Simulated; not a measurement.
# Sb_Zn (−1) in a 72-atom cell of ZnO (P6_3mc), part 2 of 2

How does the lattice of ZnO (P6_3mc) respond to Sb_Zn at charge −1, and which states lie at the filling edge? The model is a cell of 72 host atoms with 1 Zn taken out and 1 Sb put in.

Plane-wave PAW DFT, r2SCAN; relaxation and single points of a defect supercell at fixed charge in a uniform background.

So far: The structure; Relaxing the atoms, r2SCAN.

## Step 3: Levels and charges at this geometry

Level of this step: plane-wave PAW DFT, r2SCAN; single point of a charged defect supercell on the structure relaxed with r2SCAN; PAW set soft_1.

The relaxed structure is kept and the sampling changed to a 2×2×2 shifted mesh. This run also reports how far each state near the gap is spread.

The sampling is now a 2×2×2 shifted mesh.

qm1.point/input.yaml

```yaml
crystal:
  checkpoint: "../qm1.relax.run"
  host: checkpoint
total_charge: -1
basis:
  ecutwfc: 500
  xc_grid: 2
hamiltonian:
  xc: r2scan
  pseudopotentials: { kind: paw, paw: { folder: soft_1 } }
kpoints:
  mp_grid: { grid: [2, 2, 2], shift: [0.5, 0.5, 0.5] }
scf:
  occupations: { method: fermi_dirac, width: 0.01 }
  max_iter: 100
output:
  forces: true
  eigenvalues: true
  charged_corrections:
    epsilon: [5.3, 5.3, 5.34]
    static_epsilon: [10.07, 10.07, 10.93]
    defect_position: [0.444444, 0.555556, 0.500209]
  eigenstates: { localisation: true }
  populations: true
  band_densities: [{ bands: [v1, v1] }, { bands: [c1, c1] }]
  write_density: true
  write_potential: true
  volumetric_format: npy
  elf: true
checkpoint:
  read: "../qm1.relax.run"
  write: "../qm1.point.run"
  compress: false
  write_wavefunctions: false
  write_every: 100000
```

Run with:

```
$ dft run input.yaml --threads 4 --pin off --max-ram 15073MiB --backend cpu --events-out ev --progress --plain --runs-dir out
```

Numbers of over 12 decimals in the logs are rounded to 6 here.

The log of the run:

```text
[...]
crystal.checkpoint: the structure is that of <dir>, a `relax` run, at its step 14: its result, under r2scan at a charge of -1 e; 72 atoms read, 0 with a starting moment; crystal.structure_sha256 for this input is
[...]
Crystal: 72 atoms, lattice volume = 850.248 Å³
Basis set: ecut = 500 eV, 21561 PW (Γ), exchange–correlation on 144×144×160 points (8 copies of the dense FFT grid, shifted against one another)
Bands: 398, of which v1, the nominal top of the filled ones, is band 326 counted from 1 (325 counted from 0)
Symmetry: 1 space group operations
[...]
k-points: 4 of 8 (time reversal used)
[...]
Stability of the state it starts from, as read at its close in the unpolarized treatment: not read negative (Ritz values of 1 − χ₀K, real part plus size of imaginary part, from 1.0 to 1.6, by its mixing steps under no symmetry)
[...]
SCF iter   9: F=-143378.028958 eV  HF=-143378.028958 eV  |F-HF|=1.28e-8  |Δ(HF+E_count)|=   1.31e-8  Δρ=1.84e-6  dr2=2.49e-8  dr2_τ=1.77e-9  ethr=1.53e-11  ⟨swp⟩=9.8  Hψ=11259  notcnv=0
SCF 1 converged in 9 iterations: F = -143378.028958 eV  dr2 = 2.49e-8
[...]
SCF converged after 9 iterations
Free energy (F): -143378.028958 eV
[...]
Internal energy: -143378.028958 eV  (E = F + TS)
E sigma→0 (E₀):  -143378.028958 eV
Fermi energy:    10.037516 eV
[...]
--- Forces (eV/Å), atoms counted from 1 ---
  atom   1  Zn     0.03823239    -0.00462777    -0.04870237
  atom   2  Zn     0.03901356     0.01677007    -0.01049103
  [... 3 atoms left out ...]
  atom   6  Zn    -0.01089215    -0.08300204    -0.00077898
  [... 4 atoms left out ...]
  atom  11  O      0.19673378    -0.06695615     0.13855983
  [... 2 atoms left out ...]
  atom  14  Zn    -0.04765619     0.06764109     0.04565401
  [... 20 atoms left out ...]
  atom  35  O     -0.14749151     0.05226274     0.07970469
  [... 2 atoms left out ...]
  atom  38  Sb    -0.18766180     0.08028864    -0.26151011
  [... 1 atom left out ...]
  atom  40  O      0.03715480     0.03002540    -0.03944806
  [... 2 atoms left out ...]
  atom  43  O      0.10659371    -0.09284789     0.18112791
  [... 2 atoms left out ...]
  atom  46  Zn    -0.06270822     0.02359742     0.00334572
  [... 15 atoms left out ...]
  atom  62  Zn     0.07737409    -0.03601821     0.00786203
  [... 7 atoms left out ...]
  atom  70  Zn     0.04463031     0.04195914    -0.05013979
  [... 2 atoms left out ...]
  max |Σ_I F_I| component: 1.25e-2 eV/Å
[...]
F Makov-Payne    = n/a  (the rows are of the electrons' constant alone; dft place-levels tells what screens the charge)
[...]
--- Band table (eV) ---
[...]
[... further k-points left out ...]
--- Löwdin populations: 72 sites ---
  site symbol       q [e]
     0     Zn     10.5454
     1     Zn     10.5419
  [... 3 atoms left out ...]
     5     Zn     10.5732
  [... 4 atoms left out ...]
    10      O      7.1173
  [... 2 atoms left out ...]
    13     Zn     10.5545
  [... 20 atoms left out ...]
    34      O      7.1162
  [... 2 atoms left out ...]
    37     Sb     13.8057
  [... 1 atom left out ...]
    39      O      7.2684
  [... 2 atoms left out ...]
    42      O      7.1154
  [... 2 atoms left out ...]
    45     Zn     10.5542
  [... 15 atoms left out ...]
    61     Zn     10.5511
  [... 7 atoms left out ...]
    69     Zn     10.5722
  [... 2 atoms left out ...]
  spilling = 0.009164 (of n_electrons = 652.000000)
--- Band densities, each state counted as filled ---
  window                                       electrons  max residual (eV)  cut levels
  bands: [v1, v1]                               2.000000             1.8e-9           0
  bands: [c1, c1]                               2.000000             1.4e-4           0
```

Wall time 3.1 min (4 threads of Arm Neoverse V2, shared host); peak memory 7.5 GiB; 12 min of CPU time.

Under r2SCAN at a 2×2×2 shifted mesh the largest force component on this structure is 0.26 eV/Å, so it isn't at rest in these settings.

From eigenstates.tsv, first k-point; energies on the run's zero. The participation number counts the atoms that a state is spread over, of 72; bands count from 0.

| spin | band | energy (eV) | occupation | participation | largest share on | share |
| --- | --- | --- | --- | --- | --- | --- |
| both | 320 | 6.817 | 2.00 | 49.3 | O39 | 0.05 |
| both | 321 | 6.832 | 2.00 | 43.6 | O47 | 0.05 |
| both | 322 | 6.907 | 2.00 | 53.1 | O15 | 0.05 |
| both | 323 | 7.047 | 2.00 | 41.2 | O39 | 0.06 |
| both | 324 | 7.466 | 2.00 | 7.7 | O40 | 0.30 |
| both | 325 | 9.719 | 2.00 | 51.4 | Sb38 | 0.07 |
| both | 326 | 10.355 | 0.00 | 32.2 | Sb38 | 0.12 |
| both | 327 | 10.506 | 0.00 | 27.1 | Sb38 | 0.15 |
| both | 328 | 11.037 | 0.00 | 48.5 | Sb38 | 0.07 |
| both | 329 | 11.122 | 0.00 | 38.3 | Sb38 | 0.11 |
| both | 330 | 11.191 | 0.00 | 25.8 | Sb38 | 0.16 |

Under r2SCAN at the first k-point of a 2×2×2 shifted mesh, the highest filled state is spread over 51 of 72 atoms, and the lowest empty one, 0.64 eV above it, is spread over 32 of 72 atoms.

Valence electrons by atom (Löwdin), nearest atoms first, with the excess over far atoms of the same element, which can also hold differences between inequivalent host sites (the log counts sites from 0):

| atom | distance from the centre (Å) | electrons | excess |
| --- | --- | --- | --- |
| Sb38 | 0.20 | 13.806 | - |
| O11 | 1.94 | 7.117 | -0.210 |
| O43 | 1.94 | 7.115 | -0.212 |
| O35 | 2.06 | 7.116 | -0.211 |
| O40 | 2.77 | 7.268 | -0.059 |
| Zn6 | 3.24 | 10.573 | 0.026 |
| Zn70 | 3.24 | 10.572 | 0.025 |
| Zn46 | 3.24 | 10.554 | 0.007 |

Smooth density of the highest filled band in the ac plane at fractional y = 0.556, through the centre, with atoms of Zn and O and Sb within 0.45 Å of it.

Ten steps, logarithmic in the rise over the least value, from '_' (0.000 Å⁻³) to '@' (0.053 Å⁻³), each cell a mean:
```
....::::..............++**--__....__......--::::......
..::::::::......______::--..________....::::::::..____
..::----::::....________..________....::::--::::......
::::::::::::::..____::++++--..__..::::::::::::::::::::
--::....::::::::....++@@@@##--__::::::::....::::------
::__::::....::::..::**@@@@##==..::::::..::--....--==--
__--**##==__..::....==####++::..::::..::**##++..::----
__==%%%%++__..::....__::::......::::__::##@@##::..::::
__::++**--__..::::----==========--::....==**==__::::::
::........::::::--++**********++==--::::......::------
----::::------::--++**++++++****++==----::------------
--::==++::--::..::======++++++++==----::--**------::::
::::--==::--::....::----==------......::--==--::::....
..----------::::....::::..::::....::..::------::....__
::----==----::::::..::::::::::....::....::------::....
::--------::::::::::::::::::::..........::::::------::
--::......::----::::..........::::::..........::------
....----....::----::________..::::::..__..--....::----
__==####==__::::::..::==++==....::::....++##**::..::::
__==####++__..::::..==##%%**::..::::..::**%%**::__::..
....====::__..::..__::++**==....::::....--++--__..::::
::........::::::....__________..::::::....____..::----
--::....::::::......::::::::::....::::::......--------
::::====..::..........==++::............::++::::::::::
```
Columns run along a (9.7 Å), rows up along c (10.4 Å). Atoms in or near the plane, at fractional coordinates: Zn at (0.11, 0.00), O at (0.11, 0.19), Zn at (0.11, 0.50), O at (0.11, 0.69), Zn at (0.44, 0.98), O at (0.44, 0.18), Sb at (0.45, 0.52), O at (0.44, 0.77), Zn at (0.78, 0.00), O at (0.78, 0.19), Zn at (0.78, 0.50), O at (0.77, 0.69).

Smooth density of the lowest empty band in the ac plane at fractional y = 0.556, through the centre, with atoms of Zn and O and Sb within 0.45 Å of it.

Values in units of 1e-2 Å⁻³, 13 rows by 16 columns, each cell a mean:
```
0.1 0.1 0.1 0.0 0.0 0.0 0.1 0.1 0.0 0.0 0.0 0.1 0.1 0.1 0.0 0.0
0.1 0.1 0.1 0.1 0.0 0.1 0.1 0.1 0.1 0.0 0.1 0.1 0.2 0.1 0.1 0.1
0.2 0.2 0.1 0.1 0.1 0.2 1.9 3.2 0.9 0.1 0.1 0.1 0.1 0.2 0.3 0.3
0.2 1.2 1.0 0.1 0.2 0.1 1.2 1.8 0.4 0.2 0.2 0.5 1.6 0.4 0.3 0.4
0.1 1.7 1.7 0.2 0.7 1.0 0.6 0.2 1.0 1.3 0.6 0.5 2.2 0.4 0.2 0.3
0.3 0.2 0.2 0.6 1.4 3.0 1.9 1.4 2.3 2.7 1.2 0.4 0.2 0.2 0.3 0.2
0.2 0.5 0.5 0.3 0.4 1.7 2.1 2.3 1.3 1.1 0.4 0.3 0.7 0.3 0.1 0.1
0.1 0.4 0.4 0.3 0.2 0.2 0.7 0.3 0.2 0.1 0.1 0.3 0.3 0.2 0.1 0.0
0.2 0.2 0.2 0.3 0.2 0.1 0.1 0.1 0.1 0.1 0.2 0.2 0.2 0.1 0.1 0.2
0.1 0.5 0.4 0.2 0.3 0.2 0.1 0.1 0.0 0.1 0.2 0.1 0.5 0.2 0.1 0.2
0.1 1.4 1.2 0.1 0.1 0.1 0.8 1.0 0.2 0.1 0.1 0.2 1.6 0.7 0.1 0.1
0.1 0.1 0.1 0.1 0.1 0.0 0.1 0.1 0.1 0.1 0.1 0.1 0.2 0.1 0.1 0.1
0.1 0.2 0.1 0.1 0.0 0.1 0.1 0.1 0.1 0.0 0.0 0.1 0.2 0.1 0.1 0.1
```
Columns run along a (9.7 Å), rows up along c (10.4 Å). Atoms in or near the plane, at fractional coordinates: Zn at (0.11, 0.00), O at (0.11, 0.19), Zn at (0.11, 0.50), O at (0.11, 0.69), Zn at (0.44, 0.98), O at (0.44, 0.18), Sb at (0.45, 0.52), O at (0.44, 0.77), Zn at (0.78, 0.00), O at (0.78, 0.19), Zn at (0.78, 0.50), O at (0.77, 0.69).

Valence density in the ac plane at fractional y = 0.556, through the centre, with atoms of Zn and O and Sb within 0.45 Å of it. It is the smooth field of the valence electrons, not physical close to the nuclei.

Values in e/Å³, 13 rows by 16 columns, each cell a mean:
```
 1  6  3  0  0  0  5 14  1  0  0  1  7  2  0  0
 0  0  0  0  0  0  0  0  0  0  0  0  0  0  0  0
 0  0  0  0  0  0  2  4  1  0  0  0  0  0  0  0
 1  3  3  0  0  0  2  3  1  0  0  1  4  2  0  0
 0  3  3  0  0  0  0  0  0  0  0  1  4  1  0  0
 0  2  2  0  0  0  2  5  2  0  0  0  2  1  0  0
 1 15 10  0  0  0  4  9  3  0  0  1 19  5  0  0
 0  1  1  0  0  0  0  1  0  0  0  0  1  0  0  0
 0  0  0  0  0  0  0  0  0  0  0  0  0  0  0  0
 0  1  1  0  0  0  1  1  0  0  0  0  1  1  0  0
 1  5  4  1  0  0  3  6  1  0  0  1  6  3  0  0
 0  1  1  0  0  0  1  1  0  0  0  0  1  1  0  0
 1 13  7  0  0  0  3  7  1  0  0  1 15  4  0  0
```
Columns run along a (9.7 Å), rows up along c (10.4 Å). Atoms in or near the plane, at fractional coordinates: Zn at (0.11, 0.00), O at (0.11, 0.19), Zn at (0.11, 0.50), O at (0.11, 0.69), Zn at (0.44, 0.98), O at (0.44, 0.18), Sb at (0.45, 0.52), O at (0.44, 0.77), Zn at (0.78, 0.00), O at (0.78, 0.19), Zn at (0.78, 0.50), O at (0.77, 0.69).

## Step 4: Results

```
charge                                                                 : −1
total moment                                                           : none, the run has no spin polarisation
energy gained in the first finished relaxation of this state as set up : 2.60 eV, from the randomly displaced start
largest displacement from the ideal sites                              : 0.79 Å
neighbours of Sb38                                                     : O 2.04, O 2.06, O 2.06, O 2.60, Zn 3.17, Zn 3.20, Zn 3.21, Zn 3.24, Zn 3.25, Zn 3.25 Å
move of Sb38 off its site                                              : 0.20 Å
highest filled state at the first k-point                              : spread over 51 of 72 atoms
lowest empty state at the first k-point                                : 0.64 eV above it, spread over 32 of 72 atoms
```

What this shows: At charge −1 the cell relaxes by 2.60 eV from its start (a figure that depends in part on that start) in its first finished relaxation; after the last one (r2SCAN) atoms stand up to 0.79 Å from the ideal sites; at the first k-point the highest filled state is spread over 51 of 72 atoms and the lowest empty one lies 0.64 eV above it. The energy fell by 2.597 eV from the randomly displaced start; against the sites as typed, O40 ends farthest off, by 0.79 Å, once the mean shift is taken out. Keep in mind: r2SCAN makes the gap too small and tends to spread out bound carriers; spin–orbit coupling, which can matter with heavy atoms, is left out; force components of up to 0.26 eV/Å remain in a run at the final settings.

[Logs are printed without paths, hosts, clocks, repeated set-up lines and the standing remarks that a program may print on its own settings, such as how far it seeks lower states.]

[Hosts, paths, dates, database ids (printed as entryN), source tags and the programs' standing remarks are cut or masked in the printed files.]

[A defect's name tells the site on which it was built; relaxed atoms can leave that site.]

[For some hosts the program warned that the k-mesh of the response run may be too coarse for force constants and the static dielectric constant; such warnings are not shown here.]
